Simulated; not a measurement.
## V_O (site 2) in TaAlO4 (C2/m), charge +1

Aim: the structure, spin and electronic states of V_O (site 2) in TaAlO4 (C2/m) with charge +1. The model is a cell of 144 host atoms with 1 O taken out.

Program: an electronic-structure code. Level of theory: plane-wave PAW DFT, LDA; relaxation and single points of a defect supercell at fixed charge in a uniform background. Results are calculated unless marked as measured.

## Step 1: The structure

The cell holds 143 atoms: 24 Ta, 24 Al and 95 O. Its edges and angles: a = 11.250 Å, b = 12.622 Å, c = 12.806 Å, α = 106.9°, β = 90.0°, γ = 107.3°. It derives from TaAlO4 (space group C2/m). Nearest the centre at fractional (0.453, 0.358, 0.399): Al52 at 1.94 Å, Ta1 at 1.95 Å, Ta49 at 1.95 Å, O12 at 2.47 Å, O59 at 2.47 Å, O56 at 2.66 Å, O70 at 2.78 Å, O10 at 2.80 Å. The cell carries charge +1.

The host's dielectric constants go in as inputs: principal values (3.66, 3.99, 4.06) for the electrons alone, principal values (8.91, 10.89, 13.23) with the ions, computed on the host (DFPT, PBEsol, on the LDA cell), and a cell off the functional's own equilibrium shifts the ionic part.

The cell's shortest repeat is 11.2 Å.

The total moment is held at 1 μB.

## Step 2: Relaxation, LDA

Each atom starts 0.08 Å or so off its site in a random direction. Forces are taken at the zone centre alone. The cell holds 1 electron fewer than the neutral one, with a uniform background that keeps it neutral on the whole. The electron count is odd, so at least one spin is unpaired; this run locks the moment at 1 μB.

qp1_M1.relax_smeared/input.yaml reads:

```yaml
crystal:
  lattice:
    - [0.0, -3.74990733, 0.0]
    - [-6.02588643, 1.87495366, -0.0010165]
    - [1.95138911, 0.0, -6.0985647]
  atoms:
    - { symbol: Ta, position: [0.89406286, 0.78812572, 0.76801981] }
    - { symbol: Ta, position: [0.10593714, 0.21187428, 0.23198019] }
    - { symbol: Al, position: [0.79917549, 0.59835097, 0.17903095] }
    - { symbol: Al, position: [0.20082451, 0.40164903, 0.82096905] }
    - { symbol: O, position: [0.35794904, 0.71589809, 0.7980371] }
    - { symbol: O, position: [0.64205096, 0.28410191, 0.2019629] }
    - { symbol: O, position: [0.94218003, 0.88436006, 0.13397968] }
    - { symbol: O, position: [0.05781997, 0.11563994, 0.86602032] }
    - { symbol: O, position: [0.14135849, 0.28271698, 0.52630872] }
    - { symbol: O, position: [0.85864151, 0.71728302, 0.47369128] }
    - { symbol: O, position: [0.26262704, 0.52525409, 0.14216462] }
    - { symbol: O, position: [0.73737296, 0.47474591, 0.85783538] }
  supercell: [3, 2, 2]
  defects: [{ vacancy: 52 }]
total_charge: 1
basis:
  ecutwfc: 420
  xc_grid: 2
hamiltonian:
  xc: lda
kpoints:
  mp_grid: { grid: [1, 1, 1] }
magnetization:
  spin_polarized: true
  initial_magnetization: 1
  spin_locking: { lock_magnetization: hard }
scf:
  occupations: { method: fermi_dirac, width: 0.01 }
  max_iter: 80
output:
  forces: true
  charged_corrections:
    epsilon: [[3.73, 0.0, 0.13], [0.0, 4.06, 0.0], [0.13, 0.0, 3.92]]
    static_epsilon: [[9.93, 0.0, 0.99], [0.0, 13.23, 0.0], [0.99, 0.0, 9.87]]
relax:
  f_tol: 0.01
  max_steps: 80
  random_displacement: { amplitude: 0.08, seed: 7 }
checkpoint:
  write: "../qp1_M1.relax_smeared.run"
  compress: false
  write_wavefunctions: true
  write_every: 100000
```

Launch:

```
dft run input.yaml --threads 4 --pin off --max-ram 15073MiB --backend cpu --events-out ev --progress --plain --runs-dir out
```

Numbers of over 12 decimals in the logs are rounded to 6 here.

The log of the run:

```text
[... repeated set-up lines and file paths are left out, and long positions are rounded to six places ...]
Engine: dft, aarch64-unknown-linux-gnu
Pseudopotentials: kind: paw
Pseudopotential: Ta, paw, valence charge 13, recommended cutoff 420 eV (normal), Ta.paw
Pseudopotential: Al, paw, valence charge 3, recommended cutoff 420 eV (normal), Al.paw
Pseudopotential: O, paw, valence charge 6, recommended cutoff 420 eV (normal), O.paw
Functional definition: SPW92
  exchange = slater_x
  correlation = pw_c
Crystal: 143 atoms, lattice volume = 1653.765 Å³
Basis set: ecut = 420 eV, 32329 PW (Γ), exchange–correlation on 160×180×180 points (8 copies of the dense FFT grid, shifted against one another)
Bands: 620, of which v1, the nominal top of the filled ones, is band 477 counted from 1 (476 counted from 0)
Symmetry: 1 space group operations
k-points: 1
Non-local potential: Ta, projectors of the file, l = 0: 3, l = 1: 2, l = 2: 2, l = 3: 1
Non-local potential: Al, projectors of the file, l = 0: 2, l = 1: 2, l = 2: 1
Non-local potential: O, projectors of the file, l = 0: 2, l = 1: 2, l = 2: 1
PAW form: soft (Blöchl's): semilocal exchange-correlation on the pseudo side does not see the compensation charge
PAW frozen core: Ta, regenerated for the run's functional, and the local potential with it (the file was generated under x = pbe(κ = 0.804, μ = 0.219515), c = pbe(β = 0.066725))
PAW frozen core: Al, regenerated for the run's functional, and the local potential with it (the file was generated under x = pbe(κ = 0.804, μ = 0.219515), c = pbe(β = 0.066725))
PAW frozen core: O, regenerated for the run's functional, and the local potential with it (the file was generated under x = pbe(κ = 0.804, μ = 0.219515), c = pbe(β = 0.066725))
PAW one-centre angular grid: Ta, 590 points (default); XC on 64 Gauss nodes
PAW one-centre angular grid: Al, 110 points (default); XC on 64 Gauss nodes
PAW one-centre angular grid: O, 110 points (default); XC on 64 Gauss nodes
Initial density: superposition of atomic densities (chi_scale 0.1, normalization cell, long waves kept (reshape's long-wave potential 0.28 eV rms))
Starting moments: Σ|m| = 1 μB on 143 of 143 sites
Initial wavefunctions: pseudopotential atomic-orbital guess
Functional: x = slater, c = lda
SCF iter   1: F=—  HF=-297668.394864 eV  |F-HF|=—  |Δ(HF+E_count)|=         —  Δρ=4.03e-2 (↑3.98e-2 ↓4.03e-2)  dr2=1.13e2  dr2_m=9.61e-2  M=1.000 μB ∫|m|=1.075 μB  β_m=0.30  ethr=3.10e-3  ⟨swp⟩=6.0  Hψ=4190  notcnv=0  defer=246
preconditioner: auto → Resta (q_TF=auto, 2.489 Å⁻¹)  ε∞=4.6  [insulator: Δε(μ)=0.937 eV  Ē_g=13.214 eV  σ=0.010 eV  W_gap=1.00  n_scr=426 (ndim 8)  ℏωp=25.2 eV  f_vac=0.037  D(μ)=0.00/eV (n_scr^D=0)  ε∞_Penn≈4.6]
spin=Collinear: Resta preconditioning applied to the charge; magnetization (m = ρ↑ − ρ↓) channel mixes plain (no charge-response kernel on spin).
SCF iter   2: F=—  HF=-297645.216656 eV  |F-HF|=—  |Δ(HF+E_count)|=    2.32e1  Δρ=2.50e-2 (↑2.48e-2 ↓2.50e-2)  dr2=4.73e1  dr2_m=4.79e-2  M=1.000 μB ∫|m|=1.066 μB  β_m=0.51  ethr=3.10e-3  ⟨swp⟩=2.0  Hψ=1958  notcnv=0  defer=278
SCF iter   3: F=—  HF=-297629.842632 eV  |F-HF|=—  |Δ(HF+E_count)|=    1.54e1  Δρ=7.82e-3 (↑7.73e-3 ↓7.82e-3)  dr2=4.40e0  dr2_m=4.58e-3  M=1.000 μB ∫|m|=1.081 μB  β_m=0.56  ethr=3.10e-3  ⟨swp⟩=3.0  Hψ=1745  notcnv=0  defer=278
SCF iter   4: F=—  HF=-297628.652960 eV  |F-HF|=—  |Δ(HF+E_count)|=    1.19e0  Δρ=3.16e-3 (↑3.16e-3 ↓3.13e-3)  dr2=5.84e-1  dr2_m=3.24e-4  M=1.000 μB ∫|m|=1.095 μB  β_m=0.67  ethr=4.62e-4  ⟨swp⟩=2.0  Hψ=1763  notcnv=0  defer=279
SCF iter   5: F=—  HF=-297628.622140 eV  |F-HF|=—  |Δ(HF+E_count)|=   3.08e-2  Δρ=2.01e-3 (↑2.01e-3 ↓2.01e-3)  dr2=2.95e-1  dr2_m=3.20e-5  M=1.000 μB ∫|m|=1.099 μB  β_m=0.61  ethr=6.13e-5  ⟨swp⟩=2.0  Hψ=1590  notcnv=0  defer=279
SCF iter   6: F=—  HF=-297628.586783 eV  |F-HF|=—  |Δ(HF+E_count)|=   3.54e-2  Δρ=5.48e-4 (↑5.47e-4 ↓5.48e-4)  dr2=3.01e-2  dr2_m=1.19e-5  M=1.000 μB ∫|m|=1.102 μB  β_m=0.76  ethr=3.10e-5  ⟨swp⟩=2.0  Hψ=1576  notcnv=0  defer=279
SCF iter   7: F=—  HF=-297628.594572 eV  |F-HF|=—  |Δ(HF+E_count)|=   7.79e-3  Δρ=5.46e-4 (↑5.46e-4 ↓5.46e-4)  dr2=2.11e-2  dr2_m=1.35e-6  M=1.000 μB ∫|m|=1.103 μB  β_m=0.67  ethr=3.16e-6  ⟨swp⟩=2.0  Hψ=2013  notcnv=0  defer=279
SCF iter   8: F=—  HF=-297628.593695 eV  |F-HF|=—  |Δ(HF+E_count)|=   8.77e-4  Δρ=1.30e-4 (↑1.30e-4 ↓1.30e-4)  dr2=1.09e-3  dr2_m=5.22e-7  M=1.000 μB ∫|m|=1.104 μB  β_m=0.70  ethr=2.21e-6  ⟨swp⟩=2.0  Hψ=1538  notcnv=0  defer=279
SCF iter   9: F=—  HF=-297628.595433 eV  |F-HF|=—  |Δ(HF+E_count)|=   1.74e-3  Δρ=7.69e-5 (↑7.63e-5 ↓7.69e-5)  dr2=3.71e-4  dr2_m=1.42e-7  M=1.000 μB ∫|m|=1.103 μB  β_m=0.68  ethr=1.15e-7  ⟨swp⟩=2.0  Hψ=1618  notcnv=0  defer=279
SCF iter  10: F=—  HF=-297628.595469 eV  |F-HF|=—  |Δ(HF+E_count)|=   3.65e-5  Δρ=2.86e-5 (↑2.86e-5 ↓2.84e-5)  dr2=5.70e-5  dr2_m=4.70e-8  M=1.000 μB ∫|m|=1.103 μB  β_m=0.75  ethr=3.89e-8  ⟨swp⟩=2.0  Hψ=1568  notcnv=0  defer=279
SCF iter  11: F=—  HF=-297628.595499 eV  |F-HF|=—  |Δ(HF+E_count)|=   3.05e-5  Δρ=1.57e-5 (↑1.55e-5 ↓1.57e-5)  dr2=1.64e-5  dr2_m=3.26e-9  M=1.000 μB ∫|m|=1.103 μB  β_m=0.66  ethr=5.98e-9  ⟨swp⟩=2.0  Hψ=1554  notcnv=0  defer=279
SCF iter  12: F=-297628.595500 eV  HF=-297628.595501 eV  |F-HF|=3.88e-7  |Δ(HF+E_count)|=   1.26e-6  Δρ=5.18e-6 (↑5.18e-6 ↓5.16e-6)  dr2=2.03e-6  dr2_m=6.00e-10  M=1.000 μB ∫|m|=1.103 μB  ethr=2.62e-10  ⟨swp⟩=2.0  Hψ=3686  notcnv=0
SCF 1 converged in 12 iterations: F = -297628.595500 eV  dr2 = 2.03e-6
  greatest PAW one-centre occupation: 1.000 electrons in one spin orbital (limit 2), on the Ta atom at site 49 (counted from 0), in its partial waves of l = 0
relax step   1: F+E_penalty+E_count = -297628.59550035 eV  Δ(F+E_penalty+E_count) = +0.000e0 eV  max|allowed force component| = 1.000e1 eV/Å  Δτ_max = 0.0000 Å  (12 SCF iters, dr2 threshold 2.50e-6 eV, accepted)
[... the SCF cycles and remarks between the steps are left out from here to the last step ...]
relax step   2: F+E_penalty+E_count = -297638.09713082 eV  Δ(F+E_penalty+E_count) = -9.502e0 eV  max|allowed force component| = 1.709e0 eV/Å  Δτ_max = 0.1200 Å  (7 SCF iters, dr2 threshold 1.00e-4 eV, accepted)
relax step   3: F+E_penalty+E_count = -297640.10240216 eV  Δ(F+E_penalty+E_count) = -2.005e0 eV  max|allowed force component| = 3.299e-1 eV/Å  Δτ_max = 0.1669 Å  (7 SCF iters, dr2 threshold 1.00e-4 eV, accepted)
relax step   4: F+E_penalty+E_count = -297640.14622876 eV  Δ(F+E_penalty+E_count) = -4.383e-2 eV  max|allowed force component| = 7.081e-2 eV/Å  Δτ_max = 0.0289 Å  (6 SCF iters, dr2 threshold 6.80e-6 eV, accepted)
relax step   5: F+E_penalty+E_count = -297640.14837603 eV  Δ(F+E_penalty+E_count) = -2.147e-3 eV  max|allowed force component| = 1.565e-2 eV/Å  Δτ_max = 0.0063 Å  (7 SCF iters, dr2 threshold 3.13e-7 eV, accepted)
SCF iter   1: F=—  HF=-297640.147053 eV  |F-HF|=—  |Δ(HF+E_count)|=         —  Δρ=6.16e-5 (↑6.08e-5 ↓6.16e-5)  dr2=2.94e-4  dr2_m=3.51e-7  M=1.000 μB ∫|m|=1.086 μB  β_m=0.30  ethr=2.98e-7  ⟨swp⟩=4.0  Hψ=2777  notcnv=0  defer=275
SCF iter   2: F=—  HF=-297640.147013 eV  |F-HF|=—  |Δ(HF+E_count)|=   4.04e-5  Δρ=4.17e-5 (↑4.12e-5 ↓4.17e-5)  dr2=1.31e-4  dr2_m=1.98e-7  M=1.000 μB ∫|m|=1.086 μB  β_m=0.57  ethr=3.09e-8  ⟨swp⟩=1.0  Hψ=1426  notcnv=0  defer=275
SCF iter   3: F=—  HF=-297640.146976 eV  |F-HF|=—  |Δ(HF+E_count)|=   3.72e-5  Δρ=1.56e-5 (↑1.56e-5 ↓1.56e-5)  dr2=1.73e-5  dr2_m=1.23e-8  M=1.000 μB ∫|m|=1.086 μB  β_m=0.53  ethr=1.37e-8  ⟨swp⟩=2.0  Hψ=1866  notcnv=0  defer=275
SCF iter   4: F=—  HF=-297640.148477 eV  |F-HF|=—  |Δ(HF+E_count)|=   1.50e-3  Δρ=4.37e-6 (↑4.37e-6 ↓4.36e-6)  dr2=1.26e-6  dr2_m=1.39e-9  M=1.000 μB ∫|m|=1.086 μB  β_m=0.71  ethr=1.82e-9  ⟨swp⟩=2.0  Hψ=1580  notcnv=0  defer=275
SCF iter   5: F=—  HF=-297640.148477 eV  |F-HF|=—  |Δ(HF+E_count)|=   2.34e-7  Δρ=2.65e-6 (↑2.65e-6 ↓2.63e-6)  dr2=4.90e-7  dr2_m=1.54e-10  M=1.000 μB ∫|m|=1.086 μB  β_m=0.63  ethr=1.33e-10  ⟨swp⟩=2.0  Hψ=1870  notcnv=0  defer=275
SCF iter   6: F=-297640.148477 eV  HF=-297640.148477 eV  |F-HF|=1.33e-8  |Δ(HF+E_count)|=   8.72e-8  Δρ=7.65e-7 (↑7.63e-7 ↓7.65e-7)  dr2=4.10e-8  dr2_m=3.48e-11  M=1.000 μB ∫|m|=1.086 μB  ethr=1.05e-11  ⟨swp⟩=2.0  Hψ=3340  notcnv=0
SCF 6 converged in 6 iterations: F = -297640.148477 eV  dr2 = 4.10e-8
relax step   6: F+E_penalty+E_count = -297640.14847678 eV  Δ(F+E_penalty+E_count) = -1.007e-4 eV  max|allowed force component| = 6.793e-3 eV/Å  Δτ_max = 0.0024 Å  (6 SCF iters, accepted)
NSCF: frozen V_eff on 1 k-points
the band table was solved once a step of the walk had ended and its energy, with any forces and stress, was formed, with the checks that follow a solve (4842 applications of the Hamiltonian). They found nothing against the state; [...]
SCF converged after 6 iterations
Stability checked in part: among states of this total moment the steps that led to this state did not find it unstable. No probe was made; neither looks for a lower state of another moment (fixed_total_moment; see scf.lower_state_search)
Magnetization: 1.0000 μB (477.0000 up, 476.0000 down)
Absolute magnetization: 1.0869 μB (∫|ρ↑−ρ↓|, with the PAW one-centre terms)
Spin contamination: 0.0015 ħ² per cell (⟨S²⟩ above its minimum at these occupations)
Per-site moments (μB) at R_I (Å): [(0.062051, 0.740212), (6.662947022880201e-5, 0.745801), (-1.055700268517925e-5, 0.753438), [... 140 left out ...]
Free energy (F): -297640.148477 eV
Harris-Foulkes:  -297640.148477 eV  (|F-HF|=1.33e-8)
Internal energy: -297640.148477 eV  (E = F + TS)
E sigma→0 (E₀):  -297640.148477 eV
Fermi energy:    9.002243 (↑ 9.647513, ↓ 7.966527) eV
--- Per-component energies (eV) ---
  E_band       = -6374.163892
  E_kinetic    = 26073.059640
  E_local      = -65439.070795  (includes V_loc(G=0)·N_el)
  E_nonlocal   = 5488.134245
  E_hartree    = 24236.118609
  E_xc         = -13050.304827
  E_vxc        = -14477.025316  (∫ρ·V_xc dr)
  E_paw        = -220247.608170  (= ΣΔE_a)
  E_vpaw       = -6491.742826  (= ΣTr[D̂ρ^β])
  E_aug_tail   = 0.244609  (compensation charges beyond the density's cutoff)
  E_ewald      = -54717.480193
  E_core_change = 16.758405  (= ΣΔE_core)
  E_smearing   = -0.000000  (= −TS)
  E_closure    = 0.000000  (closes the sum)
  E_deformation_potential = 16.455882  (in the stress; not in F)
  Σ components = -297640.148477   (vs F -297640.148477, Δ=0.00e0)
--- Forces (eV/Å), atoms counted from 1 ---
  atom   1  Ta    -0.00282718     0.00284493    -0.00044817
  atom   2  Ta     0.00321478     0.00017286     0.00395451
  [... 7 atoms left out ...]
  atom  10  O      0.00204133    -0.00070185    -0.00136791
  [... 1 atom left out ...]
  atom  12  O     -0.00133240    -0.00238298     0.00193631
  [... 36 atoms left out ...]
  atom  49  Ta     0.00048087    -0.00037976    -0.00298299
  [... 2 atoms left out ...]
  atom  52  Al     0.00204426    -0.00017376    -0.00232874
  [... 3 atoms left out ...]
  atom  56  O     -0.00214088     0.00016812    -0.00097116
  atom  57  O      0.00097394    -0.00102286     0.00011049
  [... 1 atom left out ...]
  atom  59  O     -0.00219019     0.00235195     0.00254628
  [... 6 atoms left out ...]
  atom  66  O      0.00462301     0.00077522     0.00547300
  [... 3 atoms left out ...]
  atom  70  O      0.00197245     0.00010961     0.00117344
  [... 73 atoms left out ...]
  max |Σ_I F_I| component: 1.84e-5 eV/Å
--- Charged-cell corrections in eV (Makov–Payne, q = +1.000 e, ε = [[9.930, 0.000, 0.990], [0.000, 13.230, 0.000], [0.990, 0.000, 9.870]]) ---
  F (periodic)     = -297640.148477  (uncorrected; the corrections below are reported, never added to it)
  E_corr1          = +0.157339  (monopole, q²α_M/2ε̄L, of the cell on which ε is isotropic)
  F Makov-Payne    = -297639.991138  (F + E_corr1; no measured alignment; for a localised charge, not one spread in a band: unchecked)
  no potential alignment in this run, which stands beside a crystal: run the host's input off dft write-host-input, and read the two finished runs by dft place-levels (neither reads a slab, a wire or a sheet, whose cell leaves a vacuum)
--- Band table (eV) ---
  k-point 0 ↑: bands = ["-60.3472", "-60.3462", "-60.3448", "-60.1865", [... 612 left out ...] "16.9738", "16.9891", "17.0072", "17.0819"]
  k-point 0 ↓: bands = ["-60.3473", "-60.2729", "-60.2710", "-60.1846", [... 612 left out ...] "16.9756", "16.9925", "17.0124", "17.0976"]
--- Relaxed structure (6 steps of the walk, 6 accepted, 0 SCFs on fresh bases) ---
  F+E_penalty+E_count = -297640.14847678 eV   max|allowed force component| = 6.793e-3 eV/Å
  atoms:
    - { symbol: Ta, position: [0.296202, 0.394712, 0.384587] }
    - { symbol: Ta, position: [0.035298, 0.105986, 0.115353] }
    [... 7 atoms left out ...]
    - { symbol: O, position: [0.297171, 0.357122, 0.238319] }
    [... 1 atom left out ...]
    - { symbol: O, position: [0.255546, 0.241021, 0.426856] }
    [... 36 atoms left out ...]
    - { symbol: Ta, position: [0.633673, 0.395424, 0.384806] }
    [... 2 atoms left out ...]
    - { symbol: Al, position: [0.396516, 0.189630, 0.409756] }
    [... 3 atoms left out ...]
    - { symbol: O, position: [0.382218, 0.146998, 0.264139] }
    - { symbol: O, position: [0.607188, 0.357533, 0.238528] }
    [... 1 atom left out ...]
    - { symbol: O, position: [0.571654, 0.241423, 0.427022] }
    [... 6 atoms left out ...]
    - { symbol: O, position: [0.638012, 0.441889, 0.563924] }
    [... 3 atoms left out ...]
    - { symbol: O, position: [0.419931, 0.260326, 0.570010] }
    [... 73 atoms left out ...]
```

Run time: 6 min. Hardware: 4 threads of Arm Neoverse V1, shared host; peak memory 5.5 GiB.

Step by step:

| step | energy less that of the first step (eV) | largest force component (eV/Å) |
| --- | --- | --- |
| 1 | 0.0000 | 10.0034 |
| 2 | -9.5016 | 1.7085 |
| 3 | -11.5069 | 0.3299 |
| 4 | -11.5507 | 0.0708 |
| 5 | -11.5529 | 0.0156 |
| 6 | -11.5530 | 0.0068 |

The atoms that moved most (Å, from the sites as typed, ahead of the random displacement, the mean shift of all atoms taken out):

| atom | dx | dy | dz | length |
| --- | --- | --- | --- | --- |
| O57 | 0.019 | 0.134 | -0.023 | 0.137 |
| O10 | 0.023 | -0.130 | -0.020 | 0.134 |
| Al52 | 0.131 | -0.001 | 0.007 | 0.131 |
| O59 | -0.058 | 0.098 | 0.021 | 0.116 |
| O12 | -0.053 | -0.097 | 0.023 | 0.113 |
| O66 | -0.010 | 0.103 | 0.035 | 0.110 |
| O19 | -0.005 | -0.103 | 0.036 | 0.109 |
| O56 | -0.065 | 0.000 | -0.014 | 0.067 |

The largest force component ends at 0.0068 eV/Å, within the tolerance of 0.01 eV/Å. The energy fell by 11.55 eV, counted from the randomly displaced start.

Neighbours of the ideal centre at the end:

| atom | distance (Å) |
| --- | --- |
| Ta49 | 1.970 |
| Ta1 | 1.970 |
| Al52 | 2.075 |
| O59 | 2.358 |
| O12 | 2.363 |
| O56 | 2.602 |
| O57 | 2.692 |
| O10 | 2.697 |
| O66 | 2.705 |
| O19 | 2.706 |

[end of part 1 of 2]

[Logs are printed without paths, hosts, clocks, repeated set-up lines and the standing remarks that a program may print on its own settings, such as how far it seeks lower states.]

[Hosts, paths, dates, database ids (printed as entryN), source tags and the programs' standing remarks are cut or masked in the printed files.]

[A defect's name tells the site on which it was built; relaxed atoms can leave that site.]

[For some hosts the program warned that the k-mesh of the response run may be too coarse for force constants and the static dielectric constant; such warnings are not shown here.]
